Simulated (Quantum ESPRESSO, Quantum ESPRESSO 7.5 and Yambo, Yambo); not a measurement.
**FeS2 (Marcasite): one start, several treatments of the self-energy**

Aim: compare treatments of exchange, screening and correlation for the gap of FeS2 (Marcasite).

Calculated with Quantum ESPRESSO 7.5 and Yambo 5.3.0; PBE and many-body steps on it, plane waves.

The database entry behind the starting cell differs from later determinations by our own check (an axis about 0.6 % short against later determinations), so it need not match the best structure at ambient conditions.

**1. The starting structure**

Symmetry: Pnnm, No. 58, orthorhombic system. Conventional cell: a = 4.440 Å, b = 5.390 Å, c = 3.370 Å, α = 90.00°, β = 90.00°, γ = 90.00°. Fe has 6 S at 2.21 to 2.24 Å nearest. Nearest to S lie 3 Fe at 2.21 to 2.24 Å and 1 S at 2.25 Å. Farther neighbours and most contacts between anions are not listed.

The cell and positions come from the Crystallography Open Database and are kept as given unless a step says otherwise.

**2. Empty states on the mesh, 4×2×4 mesh, 545 bands**

This step: Quantum ESPRESSO 7.5; DFT, PBE, plane waves, norm-conserving pseudopotentials.

The sums over transitions need many empty states on a uniform mesh; this step solves for them.

pw.in reads:

```
&control
  calculation = 'nscf'
  prefix = 'x'
  outdir = 'o'
  pseudo_dir = 'pseudo'
/
&system
  ibrav = 0
  nat = 6
  ntyp = 2
  ecutwfc = 82.0
  nbnd = 545
  force_symmorphic = .true.
/
&electrons
  conv_thr = 1e-9
  electron_maxstep = 80
  diago_full_acc = .true.
  diago_thr_init = 5e-6
/
ATOMIC_SPECIES
  Fe 55.845 Fe.upf
  S 32.06 S.upf
CELL_PARAMETERS angstrom
  4.4400000000 0.0000000000 0.0000000000
  0.0000000000 5.3900000000 0.0000000000
  0.0000000000 0.0000000000 3.3700000000
ATOMIC_POSITIONS crystal
  Fe 0.0000000000 0.0000000000 0.0000000000
  Fe 0.5000000000 0.5000000000 0.5000000000
  S 0.2030000000 0.3750000000 0.0000000000
  S 0.2970000000 0.8750000000 0.5000000000
  S 0.7970000000 0.6250000000 0.0000000000
  S 0.7030000000 0.1250000000 0.5000000000
K_POINTS automatic
  4 2 4 0 0 0
```

The run is started by

```console
$ OMP_NUM_THREADS=1 mpirun -n 16 pw.x -nk 4 -in pw.in > pw.out
```

Output:

```text
Program PWSCF v.7.5 starts

     This program is part of the open-source Quantum ESPRESSO suite
     for quantum simulation of materials; please cite
         "P. Giannozzi et al., J. Phys.:Condens. Matter 21 395502 (2009);
         "P. Giannozzi et al., J. Phys.:Condens. Matter 29 465901 (2017);
         "P. Giannozzi et al., J. Chem. Phys. 152 154105 (2020);
     in publications or presentations arising from this work. More details at

     Atomic positions and unit cell read from directory:
     o/x.save/

     Message from routine setup:
[...]
196.7620

          k = 0.0000 0.0000-0.6588 (  6846 PWs)   bands (ev):

[...]
41.4231  41.4231  42.2441  42.2441  42.8746  42.8746  44.1644  44.1644
     [... 57 further rows ...]
   194.3977 194.3977 194.8821 194.8821 195.4104 195.4104 195.4243 195.4243
   196.3542

          k = 0.0000-0.4119 0.0000 (  6806 PWs)   bands (ev):

     [... further k-points ...]

     highest occupied, lowest unoccupied level (ev):    12.7389   13.5674

     XML data file, pseudopotentials, collected wavefunctions

=------------------------------------------------------------------------------=
   JOB DONE.
=------------------------------------------------------------------------------=
```

Run time: 4.3 min. Hardware: 16 MPI ranks of Arm Neoverse V1, shared host; peak memory 2.8 GiB.

Numbers from this step:

```yaml
gap: 0.8286 eV
k_of_the_valence_top: 0.25, 0, 0.25
k_of_the_conduction_bottom: 0, -0.5, -0.5
least_direct_gap: 1.171 eV
k_points_computed: 18
lowest_point_of_the_top_converged_band_above_the_valence_top: 181.5398 eV
```

On this mesh the gap is 0.829 eV.

The density comes from a self-consistent run that is not shown.

**3. Conversion and set-up**

This step: Yambo 5.3.0; conversion and set-up on PBE, plane waves, norm-conserving pseudopotentials.

The states are converted to the many-body program's format and the q mesh is built.

The run is started by

```console
$ (cd o/x.save; p2y > p2y.log; mv SAVE ../..); yambo > setup.log
```

Output:

```text
 Yambo, version 5.3.0

 [02] CORE Variables Setup
 =========================

  [02.01] Unit cells
  ==================

  Cell kind             :  Unknown
  Atoms in the cell     :  Fe  S
  number of Fe atoms    :  2
  number of S  atoms    :   4

  List of atomic masses
  Mass of Fe    :  55.84500
  Mass of S     :  32.06000

  List of atomic coordinates    : [cc]
  Fe1       :  0.000000  0.000000  0.000000  order 1
  Fe2       :  4.195192  5.092812  3.184189  order 2
  S1       :  1.703248  3.819609  0.000000  order 3
  S2       :  2.491944  8.912421  3.184189  order 4
[...]
K/Q-points units:
 rlu = crystal or reduced units; cc = cartesian coordinates; iku = interal k-units

 Q [ 1]         [rlu]:  0.000000  0.000000  0.000000
 Q [ 2]         [rlu]:  0.000000  0.000000  0.250000
 Q [ 3]         [rlu]:  0.000000  0.000000 -0.500000
[...]
Q [ 8]         [rlu]:  0.250000  0.000000  0.250000
 Q [ 9]         [rlu]:  0.250000  0.000000 -0.500000
 Q [10]         [rlu]:  0.250000 -0.500000  0.000000
     [... 6 further rows ...]
 Q [17]         [rlu]: -0.500000 -0.500000  0.250000
 Q [18]         [rlu]: -0.500000 -0.500000 -0.500000

  [03.01] X indexes
  =================

   [03.01.01] Sigma indexes
   ========================

 [06] Game Over & Game summary
```

**4. G0W0, Godby-Needs plasmon pole**

G0W0 replaces the xc potential by the self-energy, built once from these orbitals. Only a window of levels is corrected, while the sums run over the empty bands that the input names.

This step: G0W0 on PBE, plane waves, norm-conserving pseudopotentials.

gw2.in reads:

```
HF_and_locXC
gw0
dyson
ppa
em1d
rim_cut
RandQpts= 1000000
RandGvec= 1 RL
EXXRLvcs= 82 Ry
VXCRLvcs= 328 Ry
Chimod= "HARTREE"
% BndsRnXp
 1 | 239 |
%
NGsBlkXp= 10.5 Ry
% LongDrXp
 1 | 1 | 1 |
%
% GbndRnge
 1 | 239 |
%
DysSolver= "n"
ExtendOut
PPAPntXp= 27.21138 eV
% QPkrange
 8 | 8 | 27 | 30 |
 6 | 6 | 27 | 30 |
 1 | 1 | 27 | 30 |
%
```

The run is started by

```console
$ OMP_NUM_THREADS=1 mpirun -n 16 yambo -F gw2.in -J gw2 -C gw2 > gw2.log
```

Output:

```text
 Yambo, version 5.3.0

 [02] CORE Variables Setup
 =========================

  [... cell, symmetries and grids as in the set-up ...]

  [02.05] Energies & Occupations
  ==============================

  [X] === General ===
  [X] Electronic Temperature                        :  0.000000  0.000000 [eV K]
  [X] Bosonic    Temperature                        :  0.000000  0.000000 [eV K]
  [X] Finite Temperature mode                       : no
  [X] El. density                                   :  0.69436E+24 [cm-3]
  [X] Fermi Level                                   :  12.73887 [eV]

  [X] === Gaps and Widths ===
  [X] Conduction Band Min                           :  0.828551 [eV]
  [X] Valence Band Max                              :  0.000000 [eV]
  [X] Filled Bands                                  :  28
  [X] Empty Bands                                   :    29   545
  [X] Direct Gap                                    :  1.171309 [eV]
  [X] Direct Gap localized at k                     :   6
  [X] Indirect Gap                                  :  0.828551 [eV]
  [X] Indirect Gap between kpts                     :   8   6
  [X] Last valence band width                       :  0.925233 [eV]
  [X] 1st conduction band width                     :  0.947475 [eV]

 [03] Transferred momenta grid and indexing
 ==========================================

 IBZ Q-points                                      :  18
 BZ  Q-points                                      :   32

 K/Q-points units:
 rlu = crystal or reduced units; cc = cartesian coordinates; iku = interal k-units

 Q [ 1]         [rlu]:  0.000000  0.000000  0.000000
 Q [ 2]         [rlu]:  0.000000  0.000000  0.250000
 Q [ 3]         [rlu]:  0.000000  0.000000 -0.500000
 Q [ 4]         [rlu]:  0.000000 -0.500000  0.000000
 Q [ 5]         [rlu]:  0.000000 -0.500000  0.250000
 Q [ 6]         [rlu]:  0.000000 -0.500000 -0.500000
 Q [ 7]         [rlu]:  0.250000  0.000000  0.000000
 Q [ 8]         [rlu]:  0.250000  0.000000  0.250000
 Q [ 9]         [rlu]:  0.250000  0.000000 -0.500000
 Q [10]         [rlu]:  0.250000 -0.500000  0.000000
     [... 6 further rows ...]
 Q [17]         [rlu]: -0.500000 -0.500000  0.250000
 Q [18]         [rlu]: -0.500000 -0.500000 -0.500000

 [04] Coloumb potential Random Integration (RIM)
 ===============================================

  [04.01] RIM initialization
  ==========================

  * Diagonal components only detected *

  8 x (sBL volume)        :  0.113941 [a.u.]
  sBZ random points       :  1000000
  Points outside the sBZ  :   7992674
  RL volume               :  0.455765 [a.u.]
  Integrated volume       :  0.456183 [a.u.]

  [04.02] RIM integrals
  =====================

  Gamma point sphere radius             :  0.087938 [a.u.]
  Points outside the sphere             :   799957
  [Int_sBZ(q=0) 1/q^2]*(Vol_sBZ)^(-1/3) =:  7.516099
                                 should be <:  7.795600

  Summary of Coulomb integrals for non-metallic bands |Q|[au] RIM/Bare

  Q [1] 0.100000E-4 0.964146 * Q [7] 0.187214 0.870156
  Q [2] 0.246656 1.041117 * Q [4] 0.308434 1.164716
  Q [8] 0.309658 1.012278 * Q [10] 0.360805 1.082167
  Q [13] 0.374428 0.969121 * Q [5] 0.394931 1.085846
  Q [11] 0.437058 1.051129 * Q [14] 0.448369 0.993112
  Q [16] 0.485106 1.017945 * Q [3] 0.493311 1.016749
  Q [9] 0.527641 1.011751 * Q [17] 0.544212 1.015843
  Q [6] 0.581797 1.024693 * Q [12] 0.611176 1.019169
  Q [15] 0.619316 1.004391 * Q [18] 0.691870 1.010305

 [WARNING] [Xp] User bands 1-239 break level degeneracy

 [05] Dipoles
 ============

  [05.01] Setup: observables and procedures
  =========================================

  [WARNING] [x,Vnl] slows the Dipoles computation. To neglect it rename the ns.kb_pp file

 [06] Dynamic Dielectric Matrix (PPA)
 ====================================

 [SLK-Inversion]  Pools        :   4
 [SLK-Inversion]  BLACS grid   :  2  2

 [WR./gw2//ndb.pp]---------------------------------------------------------------
  Brillouin Zone Q/K grids (IBZ/BZ)                :   18   32   18   32
  RL vectors                                       :   8413 [WF]
  Coulomb cutoff potential                         : none
  Electronic Temperature                           :  0.000000 [K]
  Bosonic    Temperature                           :  0.000000 [K]
  PPA    diel. fun.  energies                      : Perdew, Burke & Ernzerhof(X)+Perdew, Burke & Ernzerhof(C)
  wavefunctions                                    : Perdew, Burke & Ernzerhof(X)+Perdew, Burke & Ernzerhof(C)
  Global Gauge                                     : length
  X matrix size                                    :  297
  X band range                                     :    1  239
  X e/h energy range                               : -1.000000 -1.000000 [eV]
  X Time ordering                                  : R
  X Hxc Kernel                                     : HARTREE
  X Drude frequency                                :  0.000000  0.000000
  X poles                                          :  100.0000 [o/o]
  RL vectors in the sum                            :   8413
  [r,Vnl] included                                 : yes
  Field direction                                  :  0.577350E-5  0.577350E-5  0.577350E-5
  BZ energy Double Grid                            : no
  BZ energy DbGd points                            : 0
  BZ Q point size factor                           : -1.000000
  X Optical Averaged directions                    : none

 [07] Local Exchange-Correlation + Non-Local Fock
 ================================================

 [VXC] Plane waves :   54623
 [EXS] Plane waves :   6815

 QP @ state[ 1 ] K range:  1  1
 QP @ state[ 1 ] b range:  27  30
 QP @ state[ 2 ] K range:   6   6
 QP @ state[ 2 ] b range:  27  30
 QP @ state[ 3 ] K range:   8   8
 QP @ state[ 3 ] b range:  27  30

 [xc] Functional : Perdew, Burke & Ernzerhof(X)+Perdew, Burke & Ernzerhof(C)
 [xc] LIBXC used to calculate xc functional
  PP Number of Atomic Species                      :  2
  NLCC RL compoments                               :   54623
  PP Number of Atomic Species                      :  2
  NLCC RL compoments                               :   54623

 [xc] E_xc :  -35.09857 [Ha]
      E_xc :  -70.19714 [Ry]

  Local XC kind (lXC) : Perdew, Burke & Ernzerhof(X)+Perdew, Burke & Ernzerhof(C)
  Non-Local XC kind (nlXC) : Hartree-Fock

  Corrections @ K [1] :  [eV]
 <27|nlXC|27> = -30.39589  0.14148E-16 <27|lXC|27> = -26.40825 -0.37725E-15
 <28|nlXC|28> = -27.58977  0.17580E-18 <28|lXC|28> = -25.53870 -0.37855E-15
 <29|nlXC|29> = -9.678110  0.43484E-17 <29|lXC|29> = -13.29750  0.37763E-15
 <30|nlXC|30> = -22.27413  0.10258E-18 <30|lXC|30> = -26.69402 -0.11399E-18

  Corrections @ K [6] :  [eV]
 <27|nlXC|27> = -32.52910  0.43903E-17 <27|lXC|27> = -27.10643 -0.75516E-15
 <28|nlXC|28> = -32.52960 -0.30184E-17 <28|lXC|28> = -27.10621 -0.18881E-15
[...]
Corrections @ K [8] :  [eV]
[...]
<28|nlXC|28> = -29.65247  0.49763E-17 <28|lXC|28> = -25.34800  0.37753E-15
 <29|nlXC|29> = -17.87485 -0.17864E-17 <29|lXC|29> = -23.79391 -0.11802E-15
 <30|nlXC|30> = -18.64291 -0.36072E-17 <30|lXC|30> = -23.72912  0.18865E-15

 [08] Dyson equation: Newton solver
 ==================================

  [08.01] G0W0 (W PPA)
  ====================

  [  GW  ] Bands range     :    1  239
  [GW/PPA] G damping       :  0.100000 [eV]

  QP @ state[ 1 ] K range:  1  1
  QP @ state[ 1 ] b range:  27  30
  QP @ state[ 2 ] K range:   6   6
  QP @ state[ 2 ] b range:  27  30
  QP @ state[ 3 ] K range:   8   8
  QP @ state[ 3 ] b range:  27  30

   Sc/G bands                                       :    1  239
   Sc/G damping                                     :  0.100000 ev
   Sc bands terminator                              : no
   Sx RL components                                 :   6815

   QP @ state[ 1 ] K range                          :  1  1
   QP @ state[ 1 ] b range                          :  27  30
   QP @ state[ 2 ] K range                          :   6   6
   QP @ state[ 2 ] b range                          :  27  30
   QP @ state[ 3 ] K range                          :   8   8
   QP @ state[ 3 ] b range                          :  27  30
   GF energies kind                                 : Perdew, Burke & Ernzerhof(X)+Perdew, Burke & Ernzerhof(C)
   GF WF`s kind                                     : Perdew, Burke & Ernzerhof(X)+Perdew, Burke & Ernzerhof(C)
   Xs energies kind                                 : Perdew, Burke & Ernzerhof(X)+Perdew, Burke & Ernzerhof(C)
   Xs WF`s kind                                     : Perdew, Burke & Ernzerhof(X)+Perdew, Burke & Ernzerhof(C)

 [11] Game Over & Game summary
```

This step gave:

- G0W0 gap on the points computed: 0.3981 eV
- starting gap on the mesh: 0.8286 eV
- k of the valence top: 0.25, 0, 0.25
- k of the conduction bottom: 0, 0, 0
- least direct G0W0 gap on the computed points: 0.8147 eV
- Z at the valence top: 0.7238
- Z at the conduction bottom: 0.7852

The gap on the mesh goes from 0.83 eV to 0.40 eV, a correction of −0.43 eV.

(Part 1 of 2 ends here.)

[Paths, hosts, dates, memory and timing lines, banners, echoed tables and standing remarks are left out of the program output.]

[Logs are printed without paths, hosts, clocks, repeated set-up lines and the standing remarks that a program may print on its own settings, such as how far it seeks lower states.]

[Runs of the session that timed out or met a known fault of the program may be left out.]

[Hosts, paths, dates, database ids (printed as entryN), source tags and the programs' standing remarks are cut or masked in the printed files.]
